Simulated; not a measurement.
# Screening in LiGaO2 (Pna2_1)

Wanted: ε∞ of LiGaO2 (Pna2_1) from perturbation theory, a sum over states and the RPA step of G0W0, with cost.

Calculated with an electronic-structure code; linear response on LDA, plane waves, PAW.

## (1) Set-up

It takes space group Pna2_1 (No. 33, orthorhombic). Conventional cell: a = 5.395 Å, b = 6.367 Å, c = 5.005 Å, α = 90.00°, β = 90.00°, γ = 90.00°. Nearest to Li lie 4 O at 1.92 to 2.02 Å. Nearest to Ga lie 4 O at 1.83 to 1.85 Å. O has 2 Ga at 1.84 to 1.85 Å and 2 Li at 1.97 to 2.02 Å nearest. Nearest to O lie 2 Ga at 1.83 to 1.85 Å and 2 Li at 1.92 to 2.02 Å. Farther neighbours and most contacts between anions are not listed.

The cell and positions come from the Crystallography Open Database and are kept as given unless a step says otherwise.

## (2) Response to a homogeneous field

The response to a uniform field gives ε∞, a yardstick for the screening that GW builds on its mesh.

This step: dielectric response by perturbation theory, LDA, plane waves, PAW; PAW set soft_1.

File input.yaml:

```yaml
crystal:
  lattice:
    - [5.395, 0.0, 0.0]
    - [0.0, 6.367, 0.0]
    - [0.0, 0.0, 5.005]
  atoms:
    - { symbol: Li, position: [0.418, 0.128, 0.51] }
    - { symbol: Li, position: [0.582, 0.872, 0.01] }
    - { symbol: Li, position: [0.082, 0.628, 0.01] }
    - { symbol: Li, position: [0.918, 0.372, 0.51] }
    - { symbol: Ga, position: [0.08226, 0.12627, 0.0] }
    - { symbol: Ga, position: [0.91774, 0.87373, 0.5] }
    - { symbol: Ga, position: [0.41774, 0.62627, 0.5] }
    - { symbol: Ga, position: [0.58226, 0.37373, 0.0] }
    - { symbol: O, position: [0.0682, 0.1117, 0.3695] }
    - { symbol: O, position: [0.9318, 0.8883, 0.8695] }
    - { symbol: O, position: [0.4318, 0.6117, 0.8695] }
    - { symbol: O, position: [0.5682, 0.3883, 0.3695] }
    - { symbol: O, position: [0.4069, 0.1376, 0.8937] }
    - { symbol: O, position: [0.5931, 0.8624, 0.3937] }
    - { symbol: O, position: [0.0931, 0.6376, 0.3937] }
    - { symbol: O, position: [0.9069, 0.3624, 0.8937] }
kpoints:
  mp_grid: { grid: [4, 4, 4] }
hamiltonian:
  xc: lda
  pseudopotentials: { kind: paw, paw: { folder: soft_1 }, xc_functional: pbe }
scf:
  occupations: { method: fixed }
dielectric: {}
```

On the command line:

```sh
$ dft run input.yaml --threads 3 --pin off --max-ram 92160MiB --backend cuda --events-out ev --progress --plain --runs-dir out --devices 1 --max-vram 13GiB
```

Numbers of over 12 decimals in the logs are rounded to 6 here.

The program printed:

```text
GPUs: using 1 of 1 available (devices: 1).
Engine: dft, x86_64-unknown-linux-gnu
Pseudopotentials: kind: paw
Pseudopotential: Li, paw, valence charge 3, recommended cutoff 420 eV (normal), soft_1/Li.paw
Pseudopotential: Ga, paw, valence charge 13, recommended cutoff 420 eV (normal), soft_1/Ga.paw
Pseudopotential: O, paw, valence charge 6, recommended cutoff 420 eV (normal), soft_1/O.paw
Functional definition: SPW92
  exchange = slater_x
  correlation = pw_c
device memory: the entry about to start is reckoned to put 3.9 GiB on a device that reports 58.8 GiB free (of which the cap on the GPU budget leaves the run 13.0 GiB)
GPU FFT provider: cuFFT
GPU libraries: cuBLAS 13.8.2, cuFFT 12.4.0, cuSOLVER 12.3.4
Crystal: 16 atoms, lattice volume = 171.922 Å³
Basis set: ecut = 420 eV, 3371 PW (Γ), exchange–correlation on 80×96×72 points (8 copies of the dense FFT grid, shifted against one another)
Bands: 72, of which v1, the nominal top of the filled ones, is band 56 counted from 1 (55 counted from 0)
Symmetry: 4 space group operations
k-points: 36 of 64 (irreducible under 1 space group operation, time reversal used)
Non-local potential: Li, projectors of the file, l = 0: 3, l = 1: 2, l = 2: 1
Non-local potential: Ga, projectors of the file, l = 0: 2, l = 1: 2, l = 2: 3, l = 3: 1
Non-local potential: O, projectors of the file, l = 0: 2, l = 1: 2, l = 2: 1
PAW form: soft (Blöchl's): semilocal exchange-correlation on the pseudo side does not see the compensation charge
PAW frozen core: Ga, regenerated for the run's functional, and the local potential with it (the file was generated under x = pbe(κ = 0.804, μ = 0.219515), c = pbe(β = 0.066725))
PAW frozen core: O, regenerated for the run's functional, and the local potential with it (the file was generated under x = pbe(κ = 0.804, μ = 0.219515), c = pbe(β = 0.066725))
PAW one-centre angular grid: Li, 110 points (default); XC on 64 Gauss nodes
PAW one-centre angular grid: Ga, 590 points (default); XC on 64 Gauss nodes
PAW one-centre angular grid: O, 110 points (default); XC on 64 Gauss nodes
Initial density: superposition of atomic densities (chi_scale 0.1, normalization cell, long waves kept (reshape's long-wave potential 0.03 eV rms))
Initial wavefunctions: pseudopotential atomic-orbital guess
GPU buffer pool allocated for 69120 grid points (all kernels)
GPU transforms: local potential and band sums: pruned to the plane-wave sphere, on 40×45×36
Functional: x = slater, c = lda
SCF iter   1: F=—  HF=-20094.360620 eV  |F-HF|=—  |Δ(HF+E_count)|=         —  Δρ=1.14e-1  dr2=1.08e1  ethr=3.10e-3  ⟨swp⟩=4.9  Hψ=7826  notcnv=0  defer=485
preconditioner: auto → Resta (q_TF=auto, 2.540 Å⁻¹)  ε∞=3.4  [insulator: Δε(μ)=3.937 eV  Ē_g=18.524 eV  n_scr=44 (ndim 8)  ℏωp=28.9 eV  f_vac=0.000  ε∞_Penn≈3.4]
SCF iter   2: F=—  HF=-20091.076752 eV  |F-HF|=—  |Δ(HF+E_count)|=    3.28e0  Δρ=4.73e-2  dr2=2.12e0  ethr=3.10e-3  ⟨swp⟩=2.1  Hψ=4765  notcnv=0  defer=420
SCF iter   3: F=—  HF=-20090.143083 eV  |F-HF|=—  |Δ(HF+E_count)|=   9.34e-1  Δρ=1.49e-2  dr2=3.06e-1  ethr=1.89e-3  ⟨swp⟩=2.0  Hψ=3919  notcnv=0  defer=493
SCF iter   4: F=—  HF=-20090.011783 eV  |F-HF|=—  |Δ(HF+E_count)|=   1.31e-1  Δρ=5.16e-3  dr2=3.43e-2  ethr=2.73e-4  ⟨swp⟩=2.0  Hψ=4328  notcnv=0  defer=498
SCF iter   5: F=—  HF=-20090.031094 eV  |F-HF|=—  |Δ(HF+E_count)|=   1.93e-2  Δρ=3.73e-3  dr2=1.61e-2  ethr=3.06e-5  ⟨swp⟩=2.1  Hψ=4130  notcnv=0  defer=502
SCF iter   6: F=—  HF=-20090.026137 eV  |F-HF|=—  |Δ(HF+E_count)|=   4.96e-3  Δρ=5.54e-4  dr2=2.60e-4  ethr=1.44e-5  ⟨swp⟩=2.0  Hψ=4151  notcnv=0  defer=502
SCF iter   7: F=—  HF=-20090.026282 eV  |F-HF|=—  |Δ(HF+E_count)|=   1.46e-4  Δρ=1.19e-4  dr2=1.75e-5  ethr=2.32e-7  ⟨swp⟩=2.0  Hψ=3670  notcnv=0  defer=397
SCF iter   8: F=—  HF=-20090.026593 eV  |F-HF|=—  |Δ(HF+E_count)|=   3.10e-4  Δρ=7.61e-5  dr2=7.80e-6  ethr=1.56e-8  ⟨swp⟩=2.1  Hψ=4207  notcnv=0  defer=340
SCF iter   9: F=—  HF=-20090.026591 eV  |F-HF|=—  |Δ(HF+E_count)|=   1.59e-6  Δρ=1.59e-5  dr2=3.45e-7  ethr=6.96e-9  ⟨swp⟩=2.1  Hψ=3480  notcnv=0  defer=340
SCF iter  10: F=—  HF=-20090.026591 eV  |F-HF|=—  |Δ(HF+E_count)|=   6.39e-8  Δρ=2.23e-6  dr2=8.15e-9  ethr=3.08e-10  ⟨swp⟩=2.1  Hψ=3837  notcnv=0  defer=340
SCF iter  11: F=—  HF=-20090.026591 eV  |F-HF|=—  |Δ(HF+E_count)|=   8.33e-9  Δρ=3.74e-7  dr2=2.29e-10  ethr=7.28e-12  ⟨swp⟩=2.1  Hψ=2924  notcnv=0  defer=340
SCF iter  12: F=-20090.026591 eV  HF=-20090.026591 eV  |F-HF|=7.28e-12  |Δ(HF+E_count)|=  8.37e-11  Δρ=5.26e-8  dr2=4.82e-12  ethr=1.00e-12  ⟨swp⟩=10.1  Hψ=10015  notcnv=0
SCF 1 converged in 12 iterations: F = -20090.026591 eV  dr2 = 4.82e-12
  greatest PAW one-centre occupation: 1.000 electrons in one spin orbital (limit 2), on the Li atom at site 2 (counted from 0), in its partial waves of l = 0
the response reads at least the filled bands of the reference SCF and the lowest empty band at each k-point, and that SCF's band table does not vouch for those bands. The notice of the band table in this run's record says why
device memory: the entry about to start is reckoned to put 0.1 GiB (of the 0.2 GiB reckoned in all, the device holds 0.1 GiB already) on a device that reports 51.2 GiB free (of which the cap on the GPU budget leaves the run 12.9 GiB)
device memory: the entry about to start is reckoned to put 2.8 GiB (of the 2.9 GiB reckoned in all, the device holds 0.1 GiB already) on a device that reports 51.2 GiB free (of which the cap on the GPU budget leaves the run 12.9 GiB)
DFPT response loops at Γ: preconditioner auto → Resta (q_TF=auto, 2.540 Å⁻¹)  ε∞=4.2 (no band partly filled); β = 1.00, the filter's whole step (`scf.mixing.beta` (0.50) is not read by the response loops at its default; to damp them type it under 1.00, their step now; it binds the ground state too); Broyden in place of MSR1
── the response to a field inside a basis, on 4×4×4 k-points: an SCF that follows is theirs, and a resumed run solves both again ──
device memory: the entry about to start is reckoned to put 0.4 GiB on a device that reports 58.0 GiB free (of which the cap on the GPU budget leaves the run 12.8 GiB)
GPU FFT provider: cuFFT
GPU libraries: cuBLAS 13.8.2, cuFFT 12.4.0, cuSOLVER 12.3.4
Bands: 57, of which v1, the nominal top of the filled ones, is band 56 counted from 1 (55 counted from 0)
k-points: 8 of 64 (time reversal used)
Initial density: handed on by an earlier stage of this run
Initial wavefunctions: pseudopotential atomic-orbital guess (no wavefunctions were taken with the density)
GPU buffer pool allocated for 69120 grid points (all kernels)
GPU transforms: band sums: pruned to the plane-wave sphere, on 40×45×36
Eigensolver: Dense (8 Hₖ)
SCF iter   1: F=—  HF=-20089.870153 eV  |F-HF|=—  |Δ(HF+E_count)|=         —  Δρ=6.51e-4  dr2=2.07e-4  ethr=1.00e-1
preconditioner: auto → Resta (q_TF=auto, 2.540 Å⁻¹)  ε∞=5.8  [insulator: Δε(μ)=3.959 eV  Ē_g=13.144 eV  n_scr=44 (ndim 8)  ℏωp=28.9 eV  f_vac=0.037  ε∞_Penn≈5.8]
SCF iter   2: F=—  HF=-20089.870118 eV  |F-HF|=—  |Δ(HF+E_count)|=   3.49e-5  Δρ=2.96e-4  dr2=3.55e-5  ethr=1.85e-7
SCF iter   3: F=—  HF=-20089.870128 eV  |F-HF|=—  |Δ(HF+E_count)|=   9.68e-6  Δρ=1.32e-4  dr2=9.54e-6  ethr=3.17e-8
SCF iter   4: F=—  HF=-20089.870131 eV  |F-HF|=—  |Δ(HF+E_count)|=   2.48e-6  Δρ=2.77e-5  dr2=7.74e-7  ethr=8.52e-9
SCF iter   5: F=—  HF=-20089.870130 eV  |F-HF|=—  |Δ(HF+E_count)|=   8.43e-8  Δρ=9.22e-6  dr2=1.53e-7  ethr=6.91e-10
SCF iter   6: F=-20089.870130 eV  HF=-20089.870130 eV  |F-HF|=1.90e-9  |Δ(HF+E_count)|=   2.04e-8  Δρ=2.13e-6  dr2=8.69e-9  ethr=1.37e-10
SCF 1 converged in 6 iterations: F = -20089.870130 eV  dr2 = 8.69e-9
  greatest PAW one-centre occupation: 1.000 electrons in one spin orbital (limit 2), on the Li atom at site 3 (counted from 0), in its partial waves of l = 0
device memory: the entry about to start is reckoned to put 0.1 GiB on a device that reports 59.1 GiB free (of which the cap on the GPU budget leaves the run 12.8 GiB)
device memory: the entry about to start is reckoned to put 2.5 GiB on a device that reports 59.2 GiB free (of which the cap on the GPU budget leaves the run 12.6 GiB)
DFPT response loops at Γ: preconditioner auto → Resta (q_TF=auto, 2.540 Å⁻¹)  ε∞=3.9 (no band partly filled); β = 1.00, the filter's whole step (`scf.mixing.beta` (0.50) is not read by the response loops at its default; to damp them type it under 1.00, their step now; it binds the ground state too); Broyden in place of MSR1
SCF converged after 12 iterations
Free energy (F): -20090.026591 eV
Harris-Foulkes:  -20090.026591 eV  (|F-HF|=7.28e-12)
Internal energy: -20090.026591 eV  (E = F + TS)
E sigma→0 (E₀):  -20090.026591 eV
Fermi energy:    4.343443 eV
--- Per-component energies (eV) ---
  E_band       = -679.247168
  E_kinetic    = 1860.915028
  E_local      = -9749.817914  (includes V_loc(G=0)·N_el)
  E_nonlocal   = 15.167440
  E_hartree    = 5152.944383
  E_xc         = -848.462087
  E_vxc        = -993.846472  (∫ρ·V_xc dr)
  E_paw        = -8995.609866  (= ΣΔE_a)
  E_vpaw       = -2117.560399  (= ΣTr[D̂ρ^β])
  E_aug_tail   = 0.006506  (compensation charges beyond the density's cutoff)
  E_ewald      = -7532.859378
  E_core_change = 7.689297  (= ΣΔE_core)
  E_smearing   = -0.000000  (= −TS)
  E_closure    = -0.000000  (closes the sum)
  Σ components = -20090.026591   (vs F -20090.026591, Δ=0.00e0)
--- Band table (eV; the first three rows and the last of 36) ---
  k-point 0: bands = [... 52 lower, 3.9010, 4.2851, 4.3176, 4.3434, 7.7081, 10.9204, 11.4022, 12.4031, ... 12 higher]
  k-point 1: bands = [... 52 lower, 3.9414, 3.9517, 4.1982, 4.2465, 8.4682, 10.6373, 11.1334, 12.1873, ... 12 higher]
  k-point 2: bands = [... 52 lower, 4.0208, 4.0208, 4.0801, 4.0801, 9.7788, 9.7788, 11.4780, 11.4780, ... 12 higher]
  k-point 35: bands = [... 52 lower, 3.8815, 3.8815, 3.8893, 3.8893, 11.0320, 11.0320, 11.1364, 11.1364, ... 12 higher]
--- Dielectric response (ions clamped): 3 representative field directions + reference, inside a basis on a mesh of 64 k-points (Σ response iterations 18) ---
  ε∞ (high-frequency dielectric tensor):
        3.365154    -0.000000    -0.000000
       -0.000000     3.240197     0.000000
       -0.000000     0.000000     3.337994
  Born effective charges Z* (e; rows j = field, columns β = displacement):
    site 0:
         0.98406   -0.07014   -0.01456
         0.02998    1.05156    0.05218
         0.03881   -0.04827    1.02638
    site 1:
         0.98406   -0.07014    0.01456
         0.02998    1.05156   -0.05218
        -0.03881    0.04827    1.02638
    site 2:
         0.98406    0.07014    0.01456
        -0.02998    1.05156    0.05218
        -0.03881   -0.04827    1.02638
    site 3:
         0.98406    0.07014   -0.01456
        -0.02998    1.05156   -0.05218
         0.03881    0.04827    1.02638
    site 4:
         2.72851   -0.26938   -0.04580
         0.20868    2.50992   -0.26179
         0.12844    0.22975    2.72271
    site 5:
         2.72851   -0.26938    0.04580
         0.20868    2.50992    0.26179
        -0.12844   -0.22975    2.72271
    site 6:
         2.72851    0.26938    0.04580
        -0.20868    2.50992   -0.26179
        -0.12844    0.22975    2.72271
    site 7:
         2.72851    0.26938   -0.04580
        -0.20868    2.50992    0.26179
         0.12844   -0.22975    2.72271
    site 8:
        -1.48677   -0.07682    0.09964
        -0.24988   -1.78389    0.29566
         0.13986    0.30205   -2.22977
    site 9:
        -1.48677   -0.07682   -0.09964
        -0.24988   -1.78389   -0.29566
        -0.13986   -0.30205   -2.22977
    site 10:
        -1.48677    0.07682   -0.09964
         0.24988   -1.78389    0.29566
        -0.13986    0.30205   -2.22977
    site 11:
        -1.48677    0.07682    0.09964
         0.24988   -1.78389   -0.29566
         0.13986   -0.30205   -2.22977
    site 12:
        -2.22581   -0.30942    0.06791
        -0.40267   -1.77759   -0.09241
         0.01746   -0.08752   -1.51932
    site 13:
        -2.22581   -0.30942   -0.06791
        -0.40267   -1.77759    0.09241
        -0.01746    0.08752   -1.51932
    site 14:
        -2.22581    0.30942   -0.06791
         0.40267   -1.77759   -0.09241
        -0.01746   -0.08752   -1.51932
    site 15:
        -2.22581    0.30942    0.06791
         0.40267   -1.77759    0.09241
         0.01746    0.08752   -1.51932
  Z* charge neutrality: 9.532e-3 e pre-enforcement
  solved inside a basis spanned on kpoints, on 4×4×4 k-points, its susceptibility summed on 6×6×8: ε∞ is read to err by 1.2e-2, Z* by 1.7e-2 e (field_mesh: kpoints solves on kpoints); Z* is corrected for what the basis lacks
```

The job ended after 51 s (1 × NVIDIA H100 80GB HBM3 (shared by 6 runs) with 3 threads of AMD EPYC 7R13 (Zen 3), shared host; peak memory 3.1 GiB).

The column dr2 measures how far the density is from self-consistency, as an energy; F and HF (Harris–Foulkes) agree once it is small.

Numbers from this step:

| Quantity | Value |
| --- | --- |
| stated error of ε∞ | 0.012 |

One over ε∞ averages 0.30, somewhat over the quarter of exact exchange in PBE0.

High-frequency dielectric tensor:

```
3.37 0.00 0.00
0.00 3.24 0.00
0.00 0.00 3.34
```

Born effective charge (e), principal values of the symmetric part by kind of site:

| atom | atoms with these values | low | middle | high | mean |
| --- | --- | --- | --- | --- | --- |
| Li1 | 4 | 0.98 | 1.03 | 1.06 | 1.02 |
| Ga5 | 4 | 2.51 | 2.68 | 2.77 | 2.65 |
| O9 | 4 | -2.42 | -1.67 | -1.41 | -1.83 |
| O13 | 4 | -2.42 | -1.65 | -1.45 | -1.84 |

In full for O13:

```
-2.23 -0.31  0.07
-0.40 -1.78 -0.09
 0.02 -0.09 -1.52
```

(Part 1 of 2 ends here.)

[Paths, hosts, dates, memory and timing lines, banners, echoed tables and standing remarks are left out of the program output.]

[Logs are printed without paths, hosts, clocks, repeated set-up lines and the standing remarks that a program may print on its own settings, such as how far it seeks lower states.]

[Runs of the session that timed out or met a known fault of the program may be left out.]

[Cells called generated may have been cut or substituted from an entry of the Crystallography Open Database or the Materials Project.]

[Hosts, paths, dates, database ids (printed as entryN), source tags and the programs' standing remarks are cut or masked in the printed files.]
